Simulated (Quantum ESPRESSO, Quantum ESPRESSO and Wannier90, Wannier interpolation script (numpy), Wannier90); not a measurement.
## Fe: Hall response under strain

How sensitive is the Hall response of Fe to the lattice?

Method: PBE, plane waves, spinors with spin–orbit coupling; Wannier interpolation, in Quantum ESPRESSO and Wannier90.

The database entry behind the starting cell differs from later determinations by our own check (an axis about 0.7 % long against later determinations), so it need not match the best structure at ambient conditions.

**1. The structure**

It takes space group Im-3m (No. 229, cubic). Conventional cell: a = 2.886 Å, b = 2.886 Å, c = 2.886 Å, α = 90.00°, β = 90.00°, γ = 90.00°. Fe has 8 Fe at 2.50 Å nearest.

Coordinates:

```cif
data_structure
_symmetry_space_group_name_H-M 'P 1'
_symmetry_Int_Tables_number 1
_cell_length_a 2.4993
_cell_length_b 2.4993
_cell_length_c 2.4993
_cell_angle_alpha 109.471
_cell_angle_beta 109.471
_cell_angle_gamma 109.471
_cell_volume 12.02
loop_
_atom_site_label
_atom_site_type_symbol
_atom_site_fract_x
_atom_site_fract_y
_atom_site_fract_z
_atom_site_occupancy
Fe1 Fe 0.00000 0.00000 0.00000 1
```

The cell is taken from the Crystallography Open Database. 

**2. The state with spin–orbit coupling, Quantum ESPRESSO**

Without spin–orbit coupling the anomalous Hall conductivity of a collinear magnet vanishes, so the run uses two-component states. It also sets the energy scale for the windows of the Wannier step. With the coupling on, the direction of the moments lowers the symmetry and decides which components may be finite.

Starting order: parallel moments, majority spin along (0.00, 0.00, 1.00).

File scf.in:

```
&control
  calculation = 'scf', prefix = 'w', outdir = './tmp', pseudo_dir = './pseudo'
/
&system
  ibrav = 0, nat = 1, ntyp = 1
  ecutwfc = 77
  occupations = 'smearing', smearing = 'fd', degauss = 0.003675
  nbnd = 29
  noncolin = .true., lspinorb = .true.
  starting_magnetization(1) = 0.234, angle1(1) = 0.0000, angle2(1) = 0.0000
/
&electrons
  conv_thr = 1e-09, mixing_beta = 0.4, mixing_mode = 'plain', electron_maxstep = 100
/
CELL_PARAMETERS angstrom
 -1.44300000 1.44300000 1.44300000
 1.44300000 -1.44300000 1.44300000
 1.44300000 1.44300000 -1.44300000
ATOMIC_SPECIES
 Fe 1.0 Fe.upf
ATOMIC_POSITIONS crystal
 Fe 0.00000000 0.00000000 0.00000000
K_POINTS automatic
 10 10 10 0 0 0
```

On the command line:

```bash
$ OMP_NUM_THREADS=1 mpirun -n 4 pw.x -nk 4 -in scf.in > scf.out
```

Output:

```text
[excerpt: banner, timings and solver notes left out]
Program PWSCF v.7.5 starts
     bravais-lattice index     =            0
     lattice parameter (alat)  =       4.7231  a.u.
     unit-cell volume          =      81.1065 (a.u.)^3
     number of atoms/cell      =            1
     number of atomic types    =            1
     number of electrons       =        16.00
     number of Kohn-Sham states=           29
[...]
Called by *egterg:
     Called by h_psi:
                                        0.00s GPU  (    1215 calls)
     General routines
     Parallel routines
=------------------------------------------------------------------------------=
   JOB DONE.
=------------------------------------------------------------------------------=
=------------------------------------------------------------------------------=
   JOB DONE.
=------------------------------------------------------------------------------=
[key lines of the parts left out:]
total magnetization       =     0.00     0.00     2.32 Bohr mag/cell
!    total energy              =    -250.64129163 Ry
the Fermi energy is    17.2707 ev
convergence has been achieved in  13 iterations
```

Elapsed: 28 s, on 4 MPI ranks of Arm Neoverse V2, shared host; 1.9 min of CPU time.

This step gave:

```yaml
fermi_energy: 17.27 eV
magnetization: 0, 0, 2.32 μB
absolute_magnetization: 2.5 μB
```

The run ends ferromagnetic, in the typed pattern.

**3. States on the Wannier mesh**

This interface needs every point of a uniform mesh, without symmetry, and many empty states for the outer window.

File nscf.in:

```
&control
  calculation = 'nscf', prefix = 'w', outdir = './tmp', pseudo_dir = './pseudo', verbosity = 'low'
/
&system
  ibrav = 0, nat = 1, ntyp = 1
  ecutwfc = 77
  occupations = 'smearing', smearing = 'fd', degauss = 0.003675
  nbnd = 46
  noncolin = .true., lspinorb = .true.
  starting_magnetization(1) = 0.234, angle1(1) = 0.0000, angle2(1) = 0.0000
  nosym = .true., noinv = .true.
/
&electrons
  conv_thr = 1e-09, mixing_beta = 0.4, mixing_mode = 'plain', electron_maxstep = 100, diago_full_acc = .true.
/
CELL_PARAMETERS angstrom
 -1.44300000 1.44300000 1.44300000
 1.44300000 -1.44300000 1.44300000
 1.44300000 1.44300000 -1.44300000
ATOMIC_SPECIES
 Fe 1.0 Fe.upf
ATOMIC_POSITIONS crystal
 Fe 0.00000000 0.00000000 0.00000000
K_POINTS crystal
343
 0.0000000000 0.0000000000 0.0000000000 0.00291545
 0.0000000000 0.0000000000 0.1428571429 0.00291545
 0.0000000000 0.0000000000 0.2857142857 0.00291545
 ... (the rest of the uniform mesh)
```

On the command line:

```bash
$ OMP_NUM_THREADS=1 mpirun -n 4 pw.x -nk 4 -in nscf.in > nscf.out
```

Output:

```text
[excerpt: banner, timings and solver notes left out]
[banner, memory and clock lines left out]
     bravais-lattice index     =            0
     lattice parameter (alat)  =       4.7231  a.u.
     unit-cell volume          =      81.1065 (a.u.)^3
     number of atoms/cell      =            1
     number of atomic types    =            1
     number of electrons       =        16.00
     number of Kohn-Sham states=           46
     kinetic-energy cutoff     =      77.0000  Ry
     charge density cutoff     =     308.0000  Ry
[...]
new r_m :   0.4125 (alat units)  1.9483 (a.u.) for type    1
     The potential is recalculated from file :
     ./tmp/w.save/charge-density
     Starting wfcs are   20 randomized atomic wfcs +   26 random wfcs
     Band Structure Calculation
     End of band structure calculation
     Number of k-points >= 100: set verbosity='high' to print the bands.
     the Fermi energy is    17.2676 ev
     (compare with:    17.2707 eV, computed in scf)
     XML data file, pseudopotentials, collected wavefunctions
                                        0.00s GPU  (    2618 calls)
                                        0.00s GPU  (    2618 calls)
```

Run time: 80 s. Hardware: 4 MPI ranks; 5.3 min of CPU time.

**4. The interface to Wannier90**

Overlaps between neighbouring points give spreads and the position operator; the spin matrices serve the spin current.

File pw2wan.in:

```
&inputpp
  outdir = './tmp', prefix = 'w', seedname = 'w'
  write_mmn = .true., write_amn = .true., write_spn = .true., spn_formatted = .true.
/
```

On the command line:

```bash
$ OMP_NUM_THREADS=1 mpirun -n 4 pw2wannier90.x -in pw2wan.in > pw2wannier90.out
```

Output:

```text
[excerpt: banner, timings and solver notes left out]
[banner, memory and clock lines left out]
     Reading nscf_save data
     ./tmp/w.save/
     IMPORTANT: XC functional enforced from input :
     Exchange-correlation= PBE
                           (   1   4   3   4   0   0   0)
     Any further DFT definition will be discarded
     Please, verify this is what you really want
     Reading collected, re-writing distributed wavefunctions
      Spin CASE ( non-collinear )
  Wannier mode is: standalone
  -----------------
  *** Reading nnkp
  -----------------
[...]
0.000000    0.000000    0.000000  0  1  1    1.000000
    0.000000    0.000000    0.000000  1  1  1    1.000000
[... cut ...]
  AMN calculated
  ---------------
  *** Compute  M
  ---------------
  Number of local k points =      343
     341     342     343
  MMN calculated
  ------------------
  *** Compute  Spin
  ------------------
  Number of local k points =      343
     341     342     343
  SPIN calculated
  *** Orbital terms are not computed
  *** SHC terms are not computed
  ----------------
  *** Write bands
  ----------------
  *** Plot info is not printed
  *** Parity info is not printed
  ------------
  *** Stop pp
  ------------
     Internal routines:
     Internal routines:
```

The job ended after 28 s (4 MPI ranks; 1.9 min of CPU time).

**5. Wannier90**

The subspace is chosen for smoothness across the zone with the frozen states kept; with no localisation steps the functions are the projections of the trial orbitals on that subspace.

File w.win:

```
num_wann = 18
num_bands = 38
exclude_bands = 1-8
dis_win_max = 67.33
dis_froz_max = 20.27
dis_num_iter = 100
dis_conv_tol = 1e-7
dis_mix_ratio = 0.8
num_iter = 0
conv_tol = 1e-6
conv_window = 4
num_print_cycles = 50
guiding_centres = true
spinors = true
spn_formatted = true
write_u_matrices = true
begin projections
f=0.000000,0.000000,0.000000:s;p;d
end projections
begin unit_cell_cart
ang
 -1.44300000 1.44300000 1.44300000
 1.44300000 -1.44300000 1.44300000
 1.44300000 1.44300000 -1.44300000
end unit_cell_cart
begin atoms_frac
Fe 0.00000000 0.00000000 0.00000000
end atoms_frac
mp_grid = 7 7 7
begin kpoints
 0.0000000000 0.0000000000 0.0000000000
 0.0000000000 0.0000000000 0.1428571429
 0.0000000000 0.0000000000 0.2857142857
 ... (the rest of the uniform mesh)
end kpoints
```

On the command line:

```bash
$ OMP_NUM_THREADS=1 mpirun -n 4 wannier90.x w > wannier90.out
```

Output:

```text
[excerpt: banners, tables of k-points and intermediate centres left out]
                                    SYSTEM
                                    ------
                              Lattice Vectors (Ang)
                    a_1    -1.443000   1.443000   1.443000
                    a_2     1.443000  -1.443000   1.443000
                    a_3     1.443000   1.443000  -1.443000
                   Unit Cell Volume:      12.01874  (Ang^3)
                        Reciprocal-Space Vectors (Ang^-1)
                    b_1     0.000000   2.177126   2.177126
[...]
 All done: wannier90 exiting
```

This step gave:

```
gauge-invariant spread : 10.09 Å²
diagonal spread        : 6.29e-5 Å²
off-diagonal spread    : 8.292 Å²
total spread           : 18.38 Å²
```

Interpolated by postw90 (geninterp) along a path through the zone, the model misses the run's bands near the Fermi energy by 6.7 meV r.m.s. (53 meV at most).

**6. Interpolation on dense meshes**

Now the model is summed over the zone. Several meshes show the convergence; the finer ones use the symmetry of the state to skip equivalent points.

A script takes Wannier90's subspace and gauge as they are, with no iterations of its own, and reads the exact spin matrices. Pairs of states closer than 0.02 eV are damped in the spin and orbital sums (the key broadening serves the optics alone). Meshes are rounded to multiples of the Wannier mesh, and the results are averaged over the point group, which imposes its zeros and equalities. Vectors are given as (σ_yz, σ_zx, σ_xy). The axis is that of the majority spin, which the programs print as a positive magnetization (up less down electrons); the magnetic moment of electrons points against their spin, so papers that count along it give the other sign.

File berry.in:

```
seed = w
model = wannier90
reduce_mesh = true
fermi_energy = 17.27069
temperature = 300
threads = 4
electrons = 8
moments = 0.000 0.000 2.402
meshes = 49 49 49  105 105 105  154 154 154
outer_window = 8.99 67.33
frozen_window = 8.99 20.27
broadening = 0.1
plane = -0.5 -0.5 -0.0  1 0 0  0 1 0
plane_points = 61
node_window = 0.2
node_mesh = 14
```

On the command line:

```bash
$ python berry.py berry.in
```

Output:

```text
Wannier interpolation of Berry-phase quantities

 bands 38, functions 18, k-points 343 (7 7 7), neighbours 12
 states in the outer window: 30 to 37; frozen: 10 to 12
 subspace: Omega_I = 10.0853 A^2 [...]; least singular value of the projections 2.43e-01; [...]; share on the trial orbitals 0.9844
 total spread 18.3772 A^2
   n      centre (A)                     spread (A^2)
   1    0.0000    0.0000    0.0000     1.6197
   2    0.0000    0.0000    0.0000     1.6708
   3    0.0000    0.0000    0.0000     1.5861
   4    0.0000    0.0000    0.0000     1.6297
   5    0.0000    0.0000    0.0000     1.5858
   6    0.0000    0.0000    0.0000     1.6297
[...]
sums are averaged over 16 operations of the point group (8 with time reversal)
 Fermi level of the model for 8 electrons at 300 K: 17.2498 eV (-21 meV from the typed one)
 model ready after 8 s

 anomalous Hall conductivity at the Fermi level (S/cm)
   mesh            T = 0: yz          zx          xy    |  T: yz          zx          xy       seconds   points summed
   49   49   49          0.0         0.0      -909.1  |         0.0         0.0      -835.7      13.5    117649
  105  105  105          0.0         0.0      -813.9  |         0.0         0.0      -793.8      11.3     98784
  154  154  154          0.0         0.0      -795.8  |         0.0         0.0      -798.6      32.6    286062
 mesh 49 49 49: spin Hall z:xy x:yz y:zx      37.6     681.2     696.0; orbital    1773.8    1720.2    1837.1; Nernst   0.000   0.000  -0.758
 mesh 105 105 105: spin Hall z:xy x:yz y:zx      23.4     642.6     655.1; orbital    1733.7    1771.5    1780.0; Nernst   0.000   0.000  -0.897
 mesh 154 154 154: spin Hall z:xy x:yz y:zx      24.3     662.3     670.6; orbital    1729.1    1765.1    1774.4; Nernst   0.000   0.000  -0.653
 largest part removed by the averaging on the shifted mesh 49 49 49 (noise of model and mesh): ahc 2, shc 185, ohc 81

 at the Fermi level, T = 300 K: states below 8.000, density of states 1.310 /eV a cell
 anomalous Nernst conductivity yz zx xy (A/(m K)):     0.000     0.000    -0.653
 plasma energies xx yy zz (eV):    6.228    6.228    6.199
 spin moment of the model (muB):    0.000    0.000    2.363
 orbital moment about the atoms (muB):   0.0000   0.0000   0.0613
 spin Hall conductivity ((hbar/e) S/cm); rows current, columns field
   x         0.0        0.0        0.0
             0.0        0.0      662.3
             0.0     -670.6        0.0
   y         0.0        0.0     -662.3
             0.0        0.0        0.0
           670.6        0.0        0.0
   z         0.0       24.3        0.0
           -24.3        0.0        0.0
             0.0        0.0        0.0
 orbital (atom-centred) Hall conductivity ((hbar/e) S/cm); rows current, columns field
   x         0.0        0.0        0.0
             0.0        0.0     1765.1
             0.0    -1774.4        0.0
   y         0.0        0.0    -1765.1
             0.0        0.0        0.0
          1774.4        0.0        0.0
   z         0.0     1729.1        0.0
         -1729.1        0.0        0.0
             0.0        0.0        0.0
[...]
curvature map on 61 x 61 points: largest |Omega| x y z (A^2)       32.6       32.6       76.0

 touching points of neighbouring bands within 0.2 eV: 35 found (3 s; the search isn't exhaustive)
    k (fractional)              lower band  E-EF (eV)  Chern number
   0.1606  -0.1606   0.1774        8       0.028 line or unresolved
  -0.1606   0.1606   0.1774        8       0.028 line or unresolved
  -0.1263   0.1263  -0.1172        8      -0.009 line or unresolved
   0.1263  -0.1263  -0.1172        8      -0.009 line or unresolved
   0.4961  -0.4961   0.2342        7       0.127 line or unresolved
   0.1008  -0.1008   0.0942        8      -0.011 line or unresolved
  -0.1008   0.1008   0.0942        8      -0.011 line or unresolved
   0.0832  -0.0832  -0.0802        8      -0.008 line or unresolved
  -0.0832   0.0832  -0.0802        8      -0.008 line or unresolved
   0.4352  -0.4352  -0.2195        7       0.003 line or unresolved
  -0.1639   0.1639   0.1834        8       0.033 line or unresolved
   0.1639  -0.1639   0.1834        8       0.033 line or unresolved
  -0.0795   0.0795   0.0783        8      -0.007 line or unresolved
   0.1793  -0.1793   0.1618        8       0.030 line or unresolved
  -0.1793   0.1793   0.1618        8       0.030 line or unresolved
  -0.2235   0.2235   0.4446        7       0.035 line or unresolved
   0.2235  -0.2235   0.4446        7       0.035 line or unresolved
  -0.4723  -0.4723   0.4723        6      -0.019       +1
   0.0352   0.0352  -0.0352        9       0.035       -1
   0.0784  -0.0784   0.0798        8      -0.007 line or unresolved
  -0.1821   0.1821  -0.1633        8       0.032 line or unresolved
   0.1821  -0.1821  -0.1633        8       0.032 line or unresolved
  -0.2196   0.2196  -0.4355        7       0.004 line or unresolved
   0.2196  -0.2196  -0.4355        7       0.004 line or unresolved
   0.2118  -0.2118   0.4202        7      -0.057 line or unresolved
  -0.2118   0.2118   0.4202        7      -0.057 line or unresolved
   0.2276  -0.2276   0.4564        7       0.070 line or unresolved
  -0.2276   0.2276   0.4564        7       0.070 line or unresolved
   0.2306  -0.2306   0.4679        7       0.096 line or unresolved
  -0.2306   0.2306   0.4679        7       0.096 line or unresolved
  -0.2077   0.2077  -0.4131        7      -0.089 line or unresolved
   0.2077  -0.2077  -0.4131        7      -0.089 line or unresolved
  -0.0352  -0.0352   0.0352        9       0.035       +1
   0.4109  -0.4109  -0.2063        7      -0.099 line or unresolved
  -0.4109   0.4109  -0.2063        7      -0.099 line or unresolved

 done after 70 s
```

The job ended after 71 s (4 threads; peak memory 0.49 GiB).

Counting electrons on the dense mesh moves the Fermi energy by -21 meV from the typed one; the mesh and smearing of the self-consistent run and the miss of the model all enter. All sums of the script use the moved value.

The model follows the run's bands within 1.5 eV of the Fermi energy to 6.7 meV r.m.s. and 53 meV at worst, inside the 50 and 400 meV that were set as limits.

On the meshes from coarse to fine the Hall conductivity along the spin axis at 300 K reads -836, -794 and -799 S/cm. The last step changes it by under 1 %, so at the Fermi energy the sum has settled for this model.

On the meshes from coarse to fine the spin Hall component z:xy at 300 K reads 38, 23 and 24 (hbar/e) S/cm. The value is small, and the last step changes it by about 0.9.

T = 300 K, mesh [154, 154, 154]. Table of anomalous Hall conductivity, xy by shift of the Fermi energy, zero at the neutral filling:

```
shift of the Fermi energy (eV)  anomalous Hall conductivity, xy (S/cm)
                         -1.50                                     126
                         -1.40                                     284
                         -1.30                                     349
                         -1.20                                    -653
                         -1.10                                   -1042
                         -1.00                                   -1652
                         -0.90                                    -268
                         -0.80                                     461
                         -0.65                                     195
                         -0.55                                     220
                         -0.45                                   -37.8
                         -0.35                                    -280
                         -0.25                                    -378
                         -0.15                                    -549
                         -0.05                                    -794
                          0.00                                    -799
                          0.05                                    -720
                          0.15                                    -647
                          0.25                                    -486
                          0.35                                    -440
                          0.45                                    -401
                          0.55                                    -376
                          0.65                                    -368
                          0.80                                    -360
                          0.90                                    -355
                          1.00                                    -339
                          1.10                                    -338
                          1.20                                    -338
                          1.30                                    -365
                          1.40                                    -386
                          1.50                                    -399
```

T = 300 K, mesh [154, 154, 154]. Table of spin Hall conductivity, z:xy by shift of the Fermi energy, zero at the neutral filling:

shift of the Fermi energy (eV), spin Hall conductivity, z:xy ((hbar/e) S/cm) and a bar from the least value:
```
    -1.50       -208 
    -1.40       -169 #
    -1.30       -176 #
    -1.20       -174 #
    -1.10         17 ########
    -1.00        589 ############################
    -0.90        636 ##############################
    -0.80        202 ###############
    -0.65       -129 ###
    -0.55        -19 #######
    -0.45          5 ########
    -0.35        114 ###########
    -0.25        164 #############
    -0.15        159 #############
    -0.05         75 ##########
     0.00         24 ########
     0.05         20 ########
     0.15         14 ########
     0.25        -89 ####
     0.35       -115 ###
     0.45       -109 ###
     0.55       -104 ####
     0.65       -104 ####
     0.80       -100 ####
     0.90        -90 ####
     1.00        -77 #####
     1.10        -62 #####
     1.20        -47 ######
     1.30        -34 ######
     1.40        -20 #######
     1.50         -1 #######
```

[end of part 1 of 2]

[Logs and program files are shortened in this print: banners, set-up blocks, solver, clock and traceback lines can be left out without a mark of their own.]

[Logs are printed without paths, hosts, clocks, repeated set-up lines and the standing remarks that a program may print on its own settings, such as how far it seeks lower states.]

[Hosts, paths, dates, database ids (printed as entryN), source tags and the programs' standing remarks are cut or masked in the printed files.]

[Where a cell is said to come from a database of computed structures, the database is the Materials Project.]

[Lattice constants of own cells that a recipe calls measured were typed without a cited source.]
